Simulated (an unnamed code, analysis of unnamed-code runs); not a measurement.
# K4Br2O (I4/mmm), nudged elastic band: V_K hop (3.5 Å) (q = −1)

Wanted: path and barrier of a jump of K in K4Br2O (I4/mmm) at charge −1. The case: V_K hop (3.5 Å), in a cell of 28 host atoms with 1 K taken out.

Method: plane-wave PAW DFT, LDA; nudged elastic band between two relaxed defect structures at fixed charge in a uniform background, in the unnamed code.

## Step 1: Starting point

The cell holds 27 atoms: 15 K, 8 Br and 4 O. Its edges and angles: a = 9.977 Å, b = 9.977 Å, c = 8.716 Å, α = 106.6°, β = 106.6°, γ = 90.0°. It derives from K4Br2O (space group I4/mmm). Nearest the centre at fractional (0.586, 0.461, 0.845): O27 at 1.75 Å, K22 at 1.75 Å, Br18 at 2.98 Å, Br25 at 2.98 Å, K17 at 3.05 Å, K24 at 3.05 Å, K21 at 3.92 Å, K8 at 3.94 Å. The cell carries charge −1.

The cell's shortest repeat is 8.7 Å.

## Step 2: Relaxation of the start point, charge −1

The ends come first: from an unrelaxed start the top is counted from too high an energy, and the barrier comes out too low. Small random displacements break the symmetry of the ideal sites, so that the defect can distort if it gains by it. The charge of −1 is set by the electron count, and a uniform background keeps the cell neutral.

qm1.start/input.yaml reads:

```yaml
crystal:
  lattice:
    - [0.0, -9.97680745, 0.0]
    - [9.97680745, 0.0, 0.0]
    - [-2.49420186, 2.49420186, 7.97065116]
  atoms:
    - { symbol: K, position: [0.07785066, 0.07785066, 0.31140263] }
    - { symbol: K, position: [0.25, 0.0, 0.0] }
    - { symbol: K, position: [0.0, 0.25, 0.0] }
    - { symbol: Br, position: [0.17860647, 0.17860647, 0.71442588] }
    - { symbol: Br, position: [0.32139353, 0.32139353, 0.28557412] }
    - { symbol: O, position: [0.0, 0.0, 0.0] }
    - { symbol: K, position: [0.07785066, 0.57785066, 0.31140263] }
    - { symbol: K, position: [0.25, 0.5, 0.0] }
    - { symbol: K, position: [0.42214934, 0.92214934, 0.68859737] }
    - { symbol: K, position: [0.0, 0.75, 0.0] }
    - { symbol: Br, position: [0.17860647, 0.67860647, 0.71442588] }
    - { symbol: Br, position: [0.32139353, 0.82139353, 0.28557412] }
    - { symbol: O, position: [0.0, 0.5, 0.0] }
    - { symbol: K, position: [0.57785066, 0.07785066, 0.31140263] }
    - { symbol: K, position: [0.75, 0.0, 0.0] }
    - { symbol: K, position: [0.92214934, 0.42214934, 0.68859737] }
    - { symbol: K, position: [0.5, 0.25, 0.0] }
    - { symbol: Br, position: [0.67860647, 0.17860647, 0.71442588] }
    - { symbol: Br, position: [0.82139353, 0.32139353, 0.28557412] }
    - { symbol: O, position: [0.5, 0.0, 0.0] }
    - { symbol: K, position: [0.57785066, 0.57785066, 0.31140263] }
    - { symbol: K, position: [0.75, 0.5, 0.0] }
    - { symbol: K, position: [0.92214934, 0.92214934, 0.68859737] }
    - { symbol: K, position: [0.5, 0.75, 0.0] }
    - { symbol: Br, position: [0.67860647, 0.67860647, 0.71442588] }
    - { symbol: Br, position: [0.82139353, 0.82139353, 0.28557412] }
    - { symbol: O, position: [0.5, 0.5, 0.0] }
total_charge: -1
basis:
  ecutwfc: 420
  xc_grid: 2
hamiltonian:
  xc: lda
kpoints:
  mp_grid: { grid: [1, 1, 1], shift: [0.25, 0.25, 0.25] }
scf:
  occupations: { method: fixed }
  max_iter: 60
output:
  forces: true
relax:
  f_tol: 0.015
  max_steps: 70
  random_displacement: { amplitude: 0.03, seed: 8369 }
```

Launch:

```sh
> dft run input.yaml --threads 4 --pin off --max-ram 7536MiB --backend cpu --events-out ev --progress --plain --runs-dir out
```

Numbers of over 12 decimals in the logs are rounded to 6 here.

Output:

```text
[... repeated set-up lines and file paths are left out, and long positions are rounded to six places ...]
The last accepted step is kept in <dir> (removed where the run ends without a failure and the disk answers)
Engine: dft, aarch64-unknown-linux-gnu
Pseudopotentials: kind: paw
Pseudopotential: K, paw, valence charge 9, recommended cutoff 420 eV (normal), K.paw
Pseudopotential: Br, paw, valence charge 7, recommended cutoff 420 eV (normal), Br.paw
Pseudopotential: O, paw, valence charge 6, recommended cutoff 420 eV (normal), O.paw
Functional definition: SPW92
  exchange = slater_x
  correlation = pw_c
Crystal: 27 atoms, lattice volume = 793.372 Å³
Basis set: ecut = 420 eV, 15519 PW (Γ), exchange–correlation on 144×144×120 points (8 copies of the dense FFT grid, shifted against one another)
Bands: 135, of which v1, the nominal top of the filled ones, is band 108 counted from 1 (107 counted from 0)
Symmetry: 1 space group operations
k-points: 1
Non-local potential: K, projectors of the file, l = 0: 3, l = 1: 2, l = 2: 2
Non-local potential: Br, projectors of the file, l = 0: 2, l = 1: 2, l = 2: 2
Non-local potential: O, projectors of the file, l = 0: 2, l = 1: 2, l = 2: 1
PAW form: soft (Blöchl's): semilocal exchange-correlation on the pseudo side does not see the compensation charge
PAW frozen core: K, regenerated for the run's functional, and the local potential with it (the file was generated under x = pbe(κ = 0.804, μ = 0.219515), c = pbe(β = 0.066725))
PAW frozen core: Br, regenerated for the run's functional, and the local potential with it (the file was generated under x = pbe(κ = 0.804, μ = 0.219515), c = pbe(β = 0.066725))
PAW frozen core: O, regenerated for the run's functional, and the local potential with it (the file was generated under x = pbe(κ = 0.804, μ = 0.219515), c = pbe(β = 0.066725))
PAW one-centre angular grid: K, 110 points (default); XC on 64 Gauss nodes
PAW one-centre angular grid: Br, 110 points (default); XC on 64 Gauss nodes
PAW one-centre angular grid: O, 110 points (default); XC on 64 Gauss nodes
Initial density: superposition of atomic densities (neutral atoms scaled as one to the charged cell's electrons: chi_scale 0, normalization atom), corrected by the library's trained network
Initial wavefunctions: pseudopotential atomic-orbital guess
Functional: x = slater, c = lda
SCF iter   1: F=—  HF=-46241.455427 eV  |F-HF|=—  |Δ(HF+E_count)|=         —  Δρ=1.20e-2  dr2=1.23e0  ethr=1.77e-3  ⟨swp⟩=5.0  Hψ=402  notcnv=0  defer=23
preconditioner: auto → Resta (q_TF=auto, 2.196 Å⁻¹)  ε∞=2.8  [insulator: Δε(μ)=1.692 eV  Ē_g=13.586 eV  n_scr=138 (ndim 8)  ℏωp=18.0 eV  f_vac=0.122  ε∞_Penn≈2.8]
SCF iter   2: F=—  HF=-46241.183733 eV  |F-HF|=—  |Δ(HF+E_count)|=   2.72e-1  Δρ=7.07e-3  dr2=3.67e-1  ethr=5.71e-4  ⟨swp⟩=2.0  Hψ=239  notcnv=0  defer=25
SCF iter   3: F=—  HF=-46241.110892 eV  |F-HF|=—  |Δ(HF+E_count)|=   7.28e-2  Δρ=3.13e-3  dr2=8.59e-2  ethr=1.70e-4  ⟨swp⟩=2.0  Hψ=205  notcnv=0  defer=25
SCF iter   4: F=—  HF=-46241.095098 eV  |F-HF|=—  |Δ(HF+E_count)|=   1.58e-2  Δρ=1.43e-3  dr2=2.00e-2  ethr=3.98e-5  ⟨swp⟩=2.0  Hψ=157  notcnv=0  defer=25
SCF iter   5: F=—  HF=-46241.091425 eV  |F-HF|=—  |Δ(HF+E_count)|=   3.67e-3  Δρ=6.79e-4  dr2=4.39e-3  ethr=9.25e-6  ⟨swp⟩=2.0  Hψ=197  notcnv=0  defer=25
SCF iter   6: F=—  HF=-46241.091400 eV  |F-HF|=—  |Δ(HF+E_count)|=   2.49e-5  Δρ=1.12e-4  dr2=1.23e-4  ethr=2.03e-6  ⟨swp⟩=2.0  Hψ=195  notcnv=0  defer=25
SCF iter   7: F=—  HF=-46241.091479 eV  |F-HF|=—  |Δ(HF+E_count)|=   7.93e-5  Δρ=4.94e-5  dr2=2.42e-5  ethr=5.71e-8  ⟨swp⟩=2.0  Hψ=149  notcnv=0  defer=25
SCF iter   8: F=—  HF=-46241.091484 eV  |F-HF|=—  |Δ(HF+E_count)|=   4.23e-6  Δρ=3.81e-5  dr2=1.18e-5  ethr=2.60e-9  ⟨swp⟩=5.0  Hψ=434  notcnv=0
SCF iter   9: F=-46241.091483 eV  HF=-46241.091482 eV  |F-HF|=4.78e-7  |Δ(HF+E_count)|=   1.20e-6  Δρ=7.23e-6  dr2=5.75e-7  ethr=2.60e-9  ⟨swp⟩=3.0  Hψ=445  notcnv=0
SCF 1 converged in 9 iterations: F = -46241.091483 eV  dr2 = 5.75e-7
  greatest PAW one-centre occupation: 0.985 electrons in one spin orbital (limit 2), on the K atom at site 2 (counted from 0), in its partial waves of l = 0
relax step   1: F+E_penalty+E_count = -46241.09148295 eV  Δ(F+E_penalty+E_count) = +0.000e0 eV  max|allowed force component| = 1.089e0 eV/Å  Δτ_max = 0.0000 Å  (9 SCF iters, dr2 threshold 5.63e-6 eV, accepted)
[... the SCF cycles and remarks between the steps are left out from here to the last step ...]
relax step   2: F+E_penalty+E_count = -46241.50808122 eV  Δ(F+E_penalty+E_count) = -4.166e-1 eV  max|allowed force component| = 4.373e-1 eV/Å  Δτ_max = 0.1948 Å  (7 SCF iters, dr2 threshold 7.41e-5 eV, accepted)
relax step   3: F+E_penalty+E_count = -46241.67379508 eV  Δ(F+E_penalty+E_count) = -1.657e-1 eV  max|allowed force component| = 1.663e-1 eV/Å  Δτ_max = 0.1944 Å  (8 SCF iters, dr2 threshold 1.20e-5 eV, accepted)
relax step   4: F+E_penalty+E_count = -46241.68979346 eV  Δ(F+E_penalty+E_count) = -1.600e-2 eV  max|allowed force component| = 7.362e-2 eV/Å  Δτ_max = 0.0412 Å  (7 SCF iters, dr2 threshold 4.00e-6 eV, accepted)
relax step   5: F+E_penalty+E_count = -46241.69716588 eV  Δ(F+E_penalty+E_count) = -7.372e-3 eV  max|allowed force component| = 3.933e-2 eV/Å  Δτ_max = 0.1429 Å  (7 SCF iters, dr2 threshold 7.84e-7 eV, accepted)
relax step   6: F+E_penalty+E_count = -46241.70058393 eV  Δ(F+E_penalty+E_count) = -3.418e-3 eV  max|allowed force component| = 8.203e-3 eV/Å  Δτ_max = 0.0455 Å  (7 SCF iters, dr2 threshold 3.03e-7 eV, accepted)
iter 1 solved again at ethr=1.12e-10 eV; its pass at ethr=3.10e-3 eV (dr2=2.42e-7 eV) is discarded
SCF iter   1: F=—  HF=-46241.700584 eV  |F-HF|=—  |Δ(HF+E_count)|=         —  Δρ=5.46e-6  dr2=2.43e-7  ethr=1.12e-10  ⟨swp⟩=1.0  Hψ=296  notcnv=0  defer=21
SCF iter   2: F=—  HF=-46241.700584 eV  |F-HF|=—  |Δ(HF+E_count)|=   1.81e-9  Δρ=3.79e-6  dr2=1.20e-7  ethr=1.12e-10  ⟨swp⟩=3.0  Hψ=205  notcnv=0  defer=21
SCF iter   3: F=-46241.700584 eV  HF=-46241.700584 eV  |F-HF|=1.07e-8  |Δ(HF+E_count)|=   1.56e-8  Δρ=8.81e-7  dr2=1.44e-8  ethr=4.63e-11  ⟨swp⟩=5.0  Hψ=347  notcnv=0
SCF 7 converged in 3 iterations: F = -46241.700584 eV  dr2 = 1.44e-8
relax step   7: F+E_penalty+E_count = -46241.70058409 eV  Δ(F+E_penalty+E_count) = -1.513e-7 eV  max|allowed force component| = 8.200e-3 eV/Å  Δτ_max = 0.0000 Å  (3 SCF iters, accepted)
SCF converged after 3 iterations
Free energy (F): -46241.700584 eV
Harris-Foulkes:  -46241.700584 eV  (|F-HF|=1.07e-8)
Internal energy: -46241.700584 eV  (E = F + TS)
E sigma→0 (E₀):  -46241.700584 eV
Fermi energy:    4.171980 eV
--- Per-component energies (eV) ---
  E_band       = -1721.538910
  E_kinetic    = 5602.671497
  E_local      = -14285.075837  (includes V_loc(G=0)·N_el)
  E_nonlocal   = 1008.916539
  E_hartree    = 5173.330461
  E_xc         = -4396.172179
  E_vxc        = -3692.853596  (∫ρ·V_xc dr)
  E_paw        = -29013.920875  (= ΣΔE_a)
  E_vpaw       = -701.867784  (= ΣTr[D̂ρ^β])
  E_aug_tail   = 0.009727  (compensation charges beyond the density's cutoff)
  E_ewald      = -10337.362194
  E_core_change = 5.902275  (= ΣΔE_core)
  E_smearing   = -0.000000  (= −TS)
  E_closure    = -0.000000  (closes the sum)
  E_deformation_potential = -10.811809  (in the stress; not in F)
  Σ components = -46241.700584   (vs F -46241.700584, Δ=0.00e0)
--- Forces (eV/Å), atoms counted from 1 ---
  atom   1  K      0.00056209    -0.00026836    -0.00060243
  atom   2  K     -0.00050008     0.00084540     0.00038834
  atom   3  K     -0.00078253     0.00124665     0.00060819
  atom   4  Br    -0.00033991    -0.00098479     0.00034748
  atom   5  Br    -0.00368739     0.00284755     0.00025267
  atom   6  O     -0.00380343     0.00264478     0.00048184
  atom   7  K      0.00621928    -0.00161818     0.00024538
  atom   8  K      0.00125906    -0.00187876    -0.00332804
  atom   9  K     -0.00242800     0.00707234    -0.00084804
  atom  10  K      0.00122242    -0.00180959    -0.00307862
  atom  11  Br    -0.00236729     0.00339684     0.00123497
  atom  12  Br     0.00300303    -0.00819858    -0.00220365
  atom  13  O     -0.00003181     0.00051800     0.00269246
  atom  14  K      0.00176694    -0.00589451     0.00066917
  atom  15  K      0.00286645    -0.00109258    -0.00384126
  atom  16  K     -0.00677128     0.00208472    -0.00155689
  atom  17  K      0.00202542    -0.00157044    -0.00374192
  atom  18  Br    -0.00339359     0.00392496     0.00118910
  atom  19  Br     0.00707767    -0.00283022    -0.00289686
  atom  20  O     -0.00092829     0.00036886     0.00191280
  atom  21  K     -0.00069510     0.00005038     0.00669741
  atom  22  K      0.00214010    -0.00196033     0.00435198
  atom  23  K      0.00116678    -0.00058803     0.00058377
  atom  24  K      0.00176451    -0.00235229     0.00445328
  atom  25  Br     0.00277348    -0.00223232     0.00040126
  atom  26  Br    -0.00436780     0.00321207     0.00026202
  atom  27  O     -0.00377801     0.00509352    -0.00465868
  max |Σ_I F_I| component: 2.73e-5 eV/Å
--- Relaxed structure (7 steps of the walk, 7 accepted, 0 SCFs on fresh bases) ---
  F+E_penalty+E_count = -46241.70058409 eV   max|allowed force component| = 8.200e-3 eV/Å
  atoms:
    - { symbol: K, position: [0.085440, 0.086368, 0.317215] }
    - { symbol: K, position: [0.249626, 0.000918, -0.000760] }
    - { symbol: K, position: [0.000124, 0.250449, -0.000851] }
    - { symbol: Br, position: [0.162578, 0.163414, 0.711897] }
    - { symbol: Br, position: [0.314162, 0.315061, 0.274413] }
    - { symbol: O, position: [0.002143, 0.003001, 0.007325] }
    - { symbol: K, position: [0.086088, 0.570596, 0.306652] }
    - { symbol: K, position: [0.249695, 0.490752, -0.037269] }
    - { symbol: K, position: [0.425880, 0.916212, 0.688052] }
    - { symbol: K, position: [0.003666, 0.754303, 0.011675] }
    - { symbol: Br, position: [0.165712, 0.693994, 0.710636] }
    - { symbol: Br, position: [0.318618, 0.824702, 0.287245] }
    - { symbol: O, position: [0.000138, 0.500210, -0.003648] }
    - { symbol: K, position: [0.569941, 0.086793, 0.306650] }
    - { symbol: K, position: [0.753460, 0.004505, 0.011656] }
    - { symbol: K, position: [0.914954, 0.426731, 0.688066] }
    - { symbol: K, position: [0.489975, 0.250678, -0.036880] }
    - { symbol: Br, position: [0.693201, 0.166586, 0.710700] }
    - { symbol: Br, position: [0.823945, 0.319576, 0.287278] }
    - { symbol: O, position: [0.499359, 0.001022, -0.003644] }
    - { symbol: K, position: [0.563206, 0.564629, 0.335536] }
    - { symbol: K, position: [0.738588, 0.499187, -0.009457] }
    - { symbol: K, position: [0.921313, 0.922093, 0.692196] }
    - { symbol: K, position: [0.498195, 0.739380, -0.009866] }
    - { symbol: Br, position: [0.695876, 0.696674, 0.727766] }
    - { symbol: Br, position: [0.825710, 0.826866, 0.287531] }
    - { symbol: O, position: [0.508331, 0.509270, 0.043484] }
```

The job ended after 39 s (4 threads of Arm Neoverse N1, shared host; peak memory 0.82 GiB).

Relaxation path:

| step | energy less that of the first step (eV) | largest force component (eV/Å) |
| --- | --- | --- |
| 1 | 0.0000 | 1.0892 |
| 2 | -0.4166 | 0.4373 |
| 3 | -0.5823 | 0.1663 |
| 4 | -0.5983 | 0.0736 |
| 5 | -0.6057 | 0.0393 |
| 6 | -0.6091 | 0.0082 |
| 7 | -0.6091 | 0.0082 |

The atoms that moved most (Å, from the sites as typed, ahead of the random displacement, the mean shift of all atoms taken out):

| atom | dx | dy | dz | length |
| --- | --- | --- | --- | --- |
| O27 | -0.019 | 0.019 | 0.349 | 0.350 |
| K21 | -0.195 | 0.200 | 0.195 | 0.341 |
| K8 | -0.002 | -0.096 | -0.295 | 0.310 |
| K17 | 0.096 | 0.002 | -0.292 | 0.307 |
| Br25 | 0.144 | -0.145 | 0.109 | 0.231 |
| Br4 | -0.148 | 0.148 | -0.018 | 0.210 |
| Br18 | -0.114 | -0.161 | -0.027 | 0.199 |
| Br11 | 0.160 | 0.113 | -0.028 | 0.198 |

Final coordinates:

```xyz
27
Lattice="0.0000 -9.9768 0.0000 9.9768 0.0000 0.0000 -2.4942 2.4942 7.9707" Properties=species:S:1:pos:R:3 pbc="T T T"
K     0.0705   -0.0612    2.5284
K     0.0111   -2.4924   -0.0061
K     2.5008   -0.0034   -0.0068
Br   -0.1453    0.1536    5.6743
Br    2.4589   -2.4499    2.1872
O     0.0117   -0.0031    0.0584
K     4.9279   -0.0940    2.4442
K     4.9891   -2.5841   -0.2971
K     7.4247   -2.5328    5.4842
K     7.4964   -0.0075    0.0931
Br    5.1514    0.1192    5.6642
Br    7.5114   -2.4623    2.2895
O     4.9996   -0.0105   -0.0291
K     0.1011   -4.9213    2.4442
K     0.0159   -7.4881    0.0929
K     2.5412   -7.4121    5.4843
K     2.5930   -4.9804   -0.2940
Br   -0.1106   -5.1433    5.6647
Br    2.4718   -7.5038    2.2898
O     0.0193   -4.9911   -0.0290
K     4.7963   -4.7821    2.6744
K     5.0039   -7.3923   -0.0754
K     7.4731   -7.4653    5.5173
K     7.4013   -4.9950   -0.0786
Br    5.1354   -5.1274    5.8008
Br    7.5323   -7.5208    2.2918
O     4.9724   -4.9631    0.3466
```

Neighbours of K22 at the end:

| atom | distance (Å) |
| --- | --- |
| O27 | 2.466 |
| O13 | 2.595 |
| Br25 | 3.367 |
| K24 | 3.390 |
| K17 | 3.417 |
| Br18 | 3.450 |
| Br26 | 3.466 |
| Br19 | 3.467 |
| K16 | 3.483 |

Numbers from this step:

```yaml
free_energy: -46241.7006 eV
largest_move_from_the_ideal_geometry_of_this_structure_a_common_shift_of_the_far_atoms_taken_out: 0.3689 Å
```

The relaxation gained 0.609 eV and ended with a largest force component of 0.0082 eV/Å.

## Step 3: Relaxation of the end point, charge −1

The end point is relaxed in the same cell and settings, so that the two energies compare.

qm1.end/input.yaml reads:

```yaml
crystal:
  lattice:
    - [0.0, -9.97680745, 0.0]
    - [9.97680745, 0.0, 0.0]
    - [-2.49420186, 2.49420186, 7.97065116]
  atoms:
    - { symbol: K, position: [0.07785066, 0.07785066, 0.31140263] }
    - { symbol: K, position: [0.25, 0.0, 0.0] }
[... 5 atom lines left out ...]
    - { symbol: K, position: [0.25, 0.5, 0.0] }
[... 4 atom lines left out ...]
    - { symbol: O, position: [0.0, 0.5, 0.0] }
[... 2 atom lines left out ...]
    - { symbol: K, position: [0.92214934, 0.42214934, 0.68859737] }
    - { symbol: K, position: [0.5, 0.25, 0.0] }
    - { symbol: Br, position: [0.67860647, 0.17860647, 0.71442588] }
    - { symbol: Br, position: [0.82139353, 0.32139353, 0.28557412] }
[... 1 atom line left out ...]
    - { symbol: K, position: [0.57785066, 0.57785066, 0.31140263] }
    - { symbol: K, position: [0.422574, 0.422574, -0.309703] }
[... 1 atom line left out ...]
    - { symbol: K, position: [0.5, 0.75, 0.0] }
    - { symbol: Br, position: [0.67860647, 0.67860647, 0.71442588] }
    - { symbol: Br, position: [0.82139353, 0.82139353, 0.28557412] }
    - { symbol: O, position: [0.5, 0.5, 0.0] }
total_charge: -1
basis:
  ecutwfc: 420
  xc_grid: 2
hamiltonian:
  xc: lda
kpoints:
  mp_grid: { grid: [1, 1, 1], shift: [0.25, 0.25, 0.25] }
scf:
  occupations: { method: fixed }
  max_iter: 60
output:
  forces: true
relax:
  f_tol: 0.015
  max_steps: 70
  random_displacement: { amplitude: 0.03, seed: 8369 }
```

Output:

```text
[...]
Crystal: 27 atoms, lattice volume = 793.372 Å³
Basis set: ecut = 420 eV, 15519 PW (Γ), exchange–correlation on 144×144×120 points (8 copies of the dense FFT grid, shifted against one another)
Bands: 135, of which v1, the nominal top of the filled ones, is band 108 counted from 1 (107 counted from 0)
Symmetry: 1 space group operations
k-points: 1
[...]
SCF iter   1: F=—  HF=-46241.076999 eV  |F-HF|=—  |Δ(HF+E_count)|=         —  Δρ=1.16e-2  dr2=1.13e0  ethr=1.77e-3  ⟨swp⟩=5.0  Hψ=410  notcnv=0  defer=22
[...]
SCF iter   8: F=-46240.726190 eV  HF=-46240.726190 eV  |F-HF|=3.78e-7  |Δ(HF+E_count)|=   4.75e-6  Δρ=9.17e-6  dr2=1.02e-6  ethr=2.60e-9  ⟨swp⟩=5.0  Hψ=437  notcnv=0
SCF 1 converged in 8 iterations: F = -46240.726190 eV  dr2 = 1.02e-6
[...]
- { symbol: O, position: [-0.000660, 0.003066, 0.004995] }
    - { symbol: K, position: [0.033176, 0.577439, 0.303121] }
    - { symbol: K, position: [0.249400, 0.499849, -0.000389] }
    - { symbol: K, position: [0.414392, 0.920006, 0.682796] }
    - { symbol: K, position: [-0.012500, 0.747897, 0.000229] }
    - { symbol: Br, position: [0.173084, 0.691785, 0.709420] }
    - { symbol: Br, position: [0.319131, 0.829712, 0.280441] }
    - { symbol: O, position: [0.004889, 0.502214, 0.006893] }
    - { symbol: K, position: [0.570400, 0.071081, 0.305664] }
[...]
- { symbol: Br, position: [0.674706, 0.159707, 0.705550] }
    - { symbol: Br, position: [0.822042, 0.308470, 0.307974] }
    - { symbol: O, position: [0.499263, -0.002416, -0.005344] }
    - { symbol: K, position: [0.621852, 0.574361, 0.285740] }
    - { symbol: K, position: [0.466570, 0.423096, -0.303447] }
    - { symbol: K, position: [0.928189, 0.929270, 0.693901] }
    - { symbol: K, position: [0.511312, 0.743723, -0.010653] }
    - { symbol: Br, position: [0.677087, 0.692340, 0.691035] }
    - { symbol: Br, position: [0.823799, 0.840814, 0.294101] }
    - { symbol: O, position: [0.494001, 0.498229, -0.007496] }
[key lines of the parts left out:]
SCF converged after 7 iterations
Free energy (F): -46241.386907 eV
Fermi energy:    4.197016 eV
```

Wall time 35 s (4 threads); peak memory 0.82 GiB; 2.2 min of CPU time.

Relaxation path:

| step | energy less that of the first step (eV) | largest force component (eV/Å) |
| --- | --- | --- |
| 1 | 0.0000 | 0.7501 |
| 2 | -0.4735 | 0.5053 |
| 3 | -0.6080 | 0.1278 |
| 4 | -0.6483 | 0.1151 |
| 5 | -0.6594 | 0.0200 |
| 6 | -0.6607 | 0.0135 |

The atoms that moved most (Å, from the sites as typed, ahead of the random displacement, the mean shift of all atoms taken out):

| atom | dx | dy | dz | length |
| --- | --- | --- | --- | --- |
| K21 | 0.026 | -0.509 | -0.202 | 0.548 |
| K16 | -0.023 | 0.502 | 0.201 | 0.541 |
| K22 | -0.013 | -0.429 | 0.052 | 0.433 |
| K7 | 0.014 | 0.419 | -0.064 | 0.424 |
| Br25 | 0.192 | -0.049 | -0.184 | 0.271 |
| Br19 | -0.188 | 0.043 | 0.181 | 0.264 |
| Br26 | 0.170 | -0.009 | 0.070 | 0.184 |
| Br18 | -0.169 | 0.011 | -0.068 | 0.183 |

Neighbours of K22 at the end:

| atom | distance (Å) |
| --- | --- |
| O27 | 2.404 |
| Br5 | 3.263 |
| Br18 | 3.354 |
| K24 | 3.409 |
| Br25 | 3.429 |
| K17 | 3.458 |
| K8 | 3.792 |
| Br4 | 3.902 |

This step gave:

* free energy: -46241.3869 eV
* largest move from the ideal geometry of this structure, a common shift of the far atoms taken out: 0.6202 Å

The relaxation gained 0.661 eV and ended with a largest force component of 0.013 eV/Å. The end lies 0.314 eV above the start.

(Part 1 of 3 ends here.)

[Logs are printed without paths, hosts, clocks, repeated set-up lines and the standing remarks that a program may print on its own settings, such as how far it seeks lower states.]

[Hosts, paths, dates, database ids (printed as entryN), source tags and the programs' standing remarks are cut or masked in the printed files.]
